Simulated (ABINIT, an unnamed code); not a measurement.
Planning a run of ABINIT 10.8.3 on Rb2Te (Fm-3m). The input:

```
acell 3*1.0 Angstrom
rprim 
  -0.000000000000 4.281104429000 4.281104429000
  4.281104429000 -0.000000000000 4.281104429000
  4.281104429000 4.281104429000 -0.000000000000
ntypat 2
znucl 37 52
natom 3
typat 1 1 2
xred 
  0.250000000000 0.250000000000 0.250000000000
  0.750000000000 0.750000000000 0.750000000000
  0.000000000000 0.000000000000 0.000000000000
pp_dirpath "pseudos"
pseudos "Rb.upf, Te.upf"
ecut 39
ngkpt 4 4 4
nshiftk 1
shiftk 0 0 0
kptopt 1
chksymbreak 0
istwfk *1
occopt 1
irdwfk 1
optdriver 3
nband 166
ecuteps 4.2
inclvkb 2
awtr 1
symchi 1
indata_prefix "in"
outdata_prefix "out"
tmpdata_prefix "tmp"
```

```sh
OMP_NUM_THREADS=1 mpirun -n 4 abinit run.abi > log
```

**Question.** How long will it take on 4 MPI ranks of Intel Xeon 6975P-C (Granite Rapids), shared host, and how much memory?

It took 3.8 min; on shared hardware allow 1.9 min to 7.7 min. Peak host memory was 3.7 GiB.

[Paths, hosts, dates, memory and timing lines, banners, echoed tables and standing remarks are left out of the program output.]

[Logs are printed without paths, hosts, clocks, repeated set-up lines and the standing remarks that a program may print on its own settings, such as how far it seeks lower states.]

[Runs of the session that timed out or met a known fault of the program may be left out.]

[Hosts, paths, dates, database ids (printed as entryN), source tags and the programs' standing remarks are cut or masked in the printed files.]

[G0W0 gaps are taken among the corrected bands and points alone; a level outside them can change the order at an edge.]

[Where the unnamed code stands beside ABINIT at settings called matched, ABINIT's density can come from a denser mesh and the files from another edition; pairs whose starting gaps differed by over 0.03 eV were left out, so agreement reads better than it is.]
